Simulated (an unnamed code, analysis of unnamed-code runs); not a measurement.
# The vacancy V_O (site 2) in Li2Si2O5 (Ccc2) at charge 0, part 2 of 2

Aim: the structure, spin and electronic states of V_O (site 2) in Li2Si2O5 (Ccc2) with charge 0. The model is a cell of 72 host atoms with 1 O taken out.

unnamed code; plane-wave PAW DFT, LDA; relaxation and single points of a defect supercell.

So far. Step 2 (Relaxing the atoms, LDA): Among the atoms that came to bonding distance: Si6–Si44 2.44 Å (from 2.97).

### 3. Single point on the relaxed structure

Level of this step: plane-wave PAW DFT, LDA; single point of a neutral defect supercell on the structure relaxed with LDA (unnamed code).

This run also reports how far each state near the gap is spread.

Input file q0.point/input.yaml:

```yaml
crystal:
  checkpoint: "../q0.relax_smeared.run"
  host: checkpoint
basis:
  ecutwfc: 420
  xc_grid: 2
hamiltonian:
  xc: lda
kpoints:
  mp_grid: { grid: [1, 1, 1] }
scf:
  occupations: { method: fermi_dirac, width: 0.01 }
  max_iter: 100
output:
  forces: true
  eigenvalues: true
  charged_corrections:
    epsilon: [2.52, 2.54, 2.57]
    static_epsilon: [5.05, 4.97, 5.61]
    defect_position: [0.533144, 0.269338, 0.272612]
  eigenstates: { localisation: true }
  populations: true
  band_densities: [{ bands: [v1, v1] }, { bands: [c1, c1] }]
  write_density: true
  write_potential: true
  volumetric_format: npy
  elf: true
checkpoint:
  write: "../q0.point.run"
  compress: false
  write_wavefunctions: false
  write_every: 100000
```

Launch:

```bash
$ dft run input.yaml --threads 4 --pin off --max-ram 7536MiB --backend cpu --events-out ev --progress --plain --runs-dir out
```

Numbers of over 12 decimals in the logs are rounded to 6 here.

Log:

```text
[...]
crystal.checkpoint: the structure is that of <dir>, a `relax` run, at its step 9: its result, under lda at a charge of 0 e; 71 atoms read, 0 with a starting moment; no density is read with it (checkpoint.read); crystal.structure_sha256 for this input is
[...]
Crystal: 71 atoms, lattice volume = 785.909 Å³
Basis set: ecut = 420 eV, 15371 PW (Γ), exchange–correlation on 128×160×108 points (8 copies of the dense FFT grid, shifted against one another)
Bands: 244, of which v1, the nominal top of the filled ones, is band 173 counted from 1 (172 counted from 0)
Symmetry: 1 space group operations
[...]
k-points: 1
[...]
SCF iter   1: F=—  HF=-34711.745744 eV  |F-HF|=—  |Δ(HF+E_count)|=         —  Δρ=1.39e-2  dr2=1.34e0  ethr=1.77e-3  ⟨swp⟩=6.0  Hψ=1087  notcnv=0  defer=31
[...]
SCF iter   9: F=-34711.280466 eV  HF=-34711.280466 eV  |F-HF|=2.64e-8  |Δ(HF+E_count)|=   6.50e-8  Δρ=3.00e-6  dr2=5.66e-8  ethr=2.89e-11  ⟨swp⟩=19.0  Hψ=2075  notcnv=0
SCF 1 converged in 9 iterations: F = -34711.280466 eV  dr2 = 5.66e-8
[...]
SCF converged after 9 iterations
Free energy (F): -34711.280466 eV
[...]
Internal energy: -34711.280466 eV  (E = F + TS)
E sigma→0 (E₀):  -34711.280466 eV
Fermi energy:    5.555706 eV
[...]
--- Forces (eV/Å), atoms counted from 1 ---
  atom   1  Li     0.00008287     0.00061930     0.00110029
  atom   2  Li     0.00015142     0.00147414     0.00018048
  [... 3 atoms left out ...]
  atom   6  Si     0.00268781     0.00016165     0.00018897
  [... 1 atom left out ...]
  atom   8  Si    -0.00190840    -0.00001961     0.00401782
  [... 7 atoms left out ...]
  atom  16  O      0.00112739     0.00086703    -0.00293993
  [... 14 atoms left out ...]
  atom  31  O     -0.00396252    -0.00551238    -0.00251739
  [... 12 atoms left out ...]
  atom  44  Si    -0.00084432     0.00014693    -0.00938687
  [... 1 atom left out ...]
  atom  46  O     -0.00210418     0.00350488     0.00071263
  atom  47  O      0.00149478    -0.00050941     0.00299980
  atom  48  O      0.00071447     0.00174729     0.00341986
  [... 2 atoms left out ...]
  atom  51  O      0.00140649     0.00108975     0.00655275
  [... 20 atoms left out ...]
  max |Σ_I F_I| component: 5.72e-5 eV/Å
--- Band table (eV) ---
[...]
--- Löwdin populations: 71 sites ---
  site symbol       q [e]
     0     Li      2.2203
     1     Li      2.2255
  [... 3 atoms left out ...]
     5     Si      2.7256
  [... 1 atom left out ...]
     7     Si      2.3415
  [... 7 atoms left out ...]
    15      O      6.7881
  [... 14 atoms left out ...]
    30      O      6.7694
  [... 12 atoms left out ...]
    43     Si      2.7480
  [... 1 atom left out ...]
    45      O      6.9690
    46      O      6.7666
    47      O      6.9559
  [... 2 atoms left out ...]
    50      O      6.7982
  [... 20 atoms left out ...]
  spilling = 0.012832 (of n_electrons = 346.000000)
--- Band densities, each state counted as filled ---
  window                                       electrons  max residual (eV)  cut levels
  bands: [v1, v1]                               2.000000             2.7e-9           0
  bands: [c1, c1]                               2.000000             1.4e-4           0
```

Run time: 2.4 s. Hardware: 4 threads of AMD EPYC 9R45, shared host; peak memory 0.92 GiB; 8.4 s of CPU time.

The column dr2 measures how far the density is from self-consistency, as an energy; F and HF (Harris–Foulkes) agree once it is small.

From eigenstates.tsv, first k-point; energies on the run's zero. The participation number counts the atoms that a state is spread over, of 71; bands count from 0.

```csv
spin,band,energy (eV),occupation,participation,largest share on,share
both,167,2.473,2.00,14.5,O71,0.19
both,168,2.490,2.00,14.2,O53,0.17
both,169,2.518,2.00,17.2,O36,0.17
both,170,2.547,2.00,15.6,O65,0.12
both,171,2.565,2.00,15.4,O10,0.12
both,172,3.147,2.00,8.3,Si44,0.19
both,173,7.964,0.00,61.0,O49,0.03
both,174,8.636,0.00,11.5,Si6,0.16
both,175,9.171,0.00,10.0,Si44,0.20
both,176,9.351,0.00,19.7,Si6,0.14
both,177,9.517,0.00,47.1,Si44,0.05
```

Under LDA at the zone centre alone, the highest filled state is spread over 8 of 71 atoms, and the lowest empty one, 4.82 eV above it, is spread over 61 of 71 atoms.

Valence electrons by atom (Löwdin), nearest atoms first, with the excess over far atoms of the same element, which can also hold differences between inequivalent host sites (the log counts sites from 0):

```csv
atom,distance from the centre (Å),electrons,excess
Si44,1.39,2.748,0.409
Si6,1.49,2.726,0.386
Li2,2.13,2.226,0.003
O48,2.31,6.956,0.093
O16,2.39,6.788,-0.075
O47,2.47,6.767,-0.096
O46,2.63,6.969,0.106
O31,2.63,6.769,-0.093
```

Smooth density of the highest filled band in the ab plane at fractional z = 0.273, through the centre, with atoms of Si and O within 0.45 Å of it.

Values in Å⁻³, 13 rows by 16 columns, each cell a mean:
```
0.00 0.00 0.00 0.00 0.00 0.00 0.00 0.00 0.00 0.00 0.00 0.00 0.00 0.00 0.00 0.00
0.00 0.00 0.00 0.00 0.00 0.00 0.00 0.00 0.00 0.00 0.00 0.00 0.00 0.00 0.00 0.00
0.00 0.00 0.00 0.00 0.00 0.00 0.00 0.00 0.00 0.00 0.00 0.00 0.00 0.00 0.00 0.00
0.00 0.00 0.00 0.00 0.00 0.00 0.00 0.00 0.00 0.00 0.00 0.00 0.00 0.00 0.00 0.00
0.00 0.00 0.00 0.00 0.00 0.00 0.00 0.00 0.00 0.00 0.00 0.00 0.00 0.00 0.00 0.00
0.00 0.00 0.00 0.00 0.00 0.00 0.00 0.01 0.00 0.00 0.00 0.00 0.00 0.00 0.00 0.00
0.00 0.00 0.00 0.00 0.00 0.00 0.00 0.01 0.00 0.00 0.00 0.00 0.00 0.00 0.00 0.00
0.00 0.00 0.00 0.01 0.02 0.01 0.00 0.01 0.01 0.02 0.01 0.00 0.02 0.02 0.01 0.00
0.00 0.00 0.00 0.01 0.03 0.09 0.01 0.06 0.20 0.21 0.09 0.01 0.07 0.01 0.01 0.00
0.00 0.00 0.00 0.00 0.00 0.00 0.01 0.05 0.12 0.18 0.07 0.01 0.00 0.00 0.00 0.00
0.00 0.00 0.00 0.00 0.00 0.00 0.00 0.01 0.02 0.02 0.00 0.00 0.00 0.00 0.00 0.00
0.00 0.00 0.00 0.00 0.00 0.00 0.00 0.00 0.00 0.00 0.00 0.00 0.01 0.00 0.00 0.00
0.00 0.00 0.00 0.00 0.00 0.00 0.00 0.00 0.00 0.00 0.00 0.00 0.00 0.00 0.00 0.00
```
Columns run along a (9.5 Å), rows up along b (11.5 Å). Atoms in or near the plane, at fractional coordinates: Si at (0.47, 0.39), Si at (0.21, 0.24), O at (0.04, 0.27), O at (0.30, 0.36), Si at (0.45, 0.90), Si at (0.20, 0.75), O at (0.03, 0.77), O at (0.28, 0.87), Si at (0.96, 0.40), Si at (0.68, 0.26), O at (0.79, 0.37), Si at (0.95, 0.90), Si at (0.70, 0.75), O at (0.53, 0.77) and more.

Smooth density of the lowest empty band in the ab plane at fractional z = 0.273, through the centre, with atoms of Si and O within 0.45 Å of it.

Ten steps, logarithmic in the rise over the least value, from '0' (0.02 × 1e-2 Å⁻³) to '9' (2.81 × 1e-2 Å⁻³), each cell a mean:
```
124555444565422445544456641
345553133245224455413434530
455541689523234555338982443
332441699535423234338983453
897244244244269844533433433
997243344554179953444445425
453453134554135524412455431
345664112444322355520234544
556654212344444555431234555
555554433444444455443445555
444555544443333444444555554
223455554443322233444555543
123455444444310000234433331
245554211133314553023232110
455553267402248987426797401
223342499611258999625697301
577233156323227899622221100
799413223455532465334444421
465232135566654333223455541
334554113566766654201345554
555654212466776664311345555
555655434566666655433455555
445555555566555555545556554
124555555665544455555566542
```
Columns run along a (9.5 Å), rows up along b (11.5 Å). Atoms in or near the plane, at fractional coordinates: Si at (0.47, 0.39), Si at (0.21, 0.24), O at (0.04, 0.27), O at (0.30, 0.36), Si at (0.45, 0.90), Si at (0.20, 0.75), O at (0.03, 0.77), O at (0.28, 0.87), Si at (0.96, 0.40), Si at (0.68, 0.26), O at (0.79, 0.37), Si at (0.95, 0.90), Si at (0.70, 0.75), O at (0.53, 0.77) and more.

ELF in the ab plane at fractional z = 0.273, through the centre, with atoms of Si and O within 0.45 Å of it. It is the smooth field of the valence electrons, not physical close to the nuclei.

Ten even steps from '0' (0.01) to '9' (0.99), each cell a mean:
```
653101333112444310024421256
432005787631223210278775213
221016866862112200487578411
775216755862367531377577425
767623787522686774268763147
647831233102774686112320158
877511122102688773112320047
543124565200255421356541013
000135554310000001455542000
000013443200000000234420000
431000111000233200011100023
553100000002455420000000135
654200122112566420013431245
442101577632234320158875212
121003786774123441277568511
775313774685258985377577514
767732687753489996257764237
646851244311389983212320047
887621122100147642233210037
553223555310001234555310003
000024555310000013454310000
100013444200000001333200001
431001111000111000000000134
653100000002333210000000356
```
Columns run along a (9.5 Å), rows up along b (11.5 Å). Atoms in or near the plane, at fractional coordinates: Si at (0.47, 0.39), Si at (0.21, 0.24), O at (0.04, 0.27), O at (0.30, 0.36), Si at (0.45, 0.90), Si at (0.20, 0.75), O at (0.03, 0.77), O at (0.28, 0.87), Si at (0.96, 0.40), Si at (0.68, 0.26), O at (0.79, 0.37), Si at (0.95, 0.90), Si at (0.70, 0.75), O at (0.53, 0.77) and more.

From the caveats of place-levels on the LDA run of this state at the zone centre alone, each cut to its opening words:

- charge 0: its only k-point is the zone centre, where a defect's energies can be off by tenths of an eV or more
- charge 0: its displacements don't fall off away from the defect: farther atoms stand 0.049 Å off the host's places

### 4. Summary of results

| Property | Result |
| --- | --- |
| charge | 0 |
| total moment | none, the run has no spin polarisation |
| energy gained in the first finished relaxation of this state as set up | 5.81 eV, from the randomly displaced start |
| largest displacement from the ideal sites | 0.37 Å |
| atoms nearest to the centre | Si 1.39, Si 1.49, Li 2.13, O 2.31, O 2.39, O 2.47 Å |
| highest filled state at the first k-point | spread over 8 of 71 atoms |
| lowest empty state at the first k-point | 4.82 eV above it, spread over 61 of 71 atoms |

**Reading.** At charge 0 the cell relaxes by 5.81 eV from its start (a figure that depends in part on that start) in its first finished relaxation; after the last one (LDA) atoms stand up to 0.37 Å from the ideal sites; at the first k-point the highest filled state is spread over 8 of 71 atoms and the lowest empty one lies 4.82 eV above it. place-levels (LDA) holds charge 0 at 0 μB, and puts (+1/0) at 0.39 eV above the valence top, with a gap of 5.28 eV. The energy fell by 5.807 eV from the randomly displaced start; against the sites as typed, O48 ends farthest off, by 0.37 Å, once the mean shift is taken out. Keep in mind: sampling at the zone centre alone can move energies of charged and open-shell states by tenths of an eV or more in cells of this size; the images are only 7.8 Å apart; LDA makes the gap too small and tends to spread out bound carriers.

[Logs are printed without paths, hosts, clocks, repeated set-up lines and the standing remarks that a program may print on its own settings, such as how far it seeks lower states.]

[Hosts, paths, dates, database ids (printed as entryN), source tags and the programs' standing remarks are cut or masked in the printed files.]

[A defect's name tells the site on which it was built; relaxed atoms can leave that site.]

[For some hosts the program warned that the k-mesh of the response run may be too coarse for force constants and the static dielectric constant; such warnings are not shown here.]
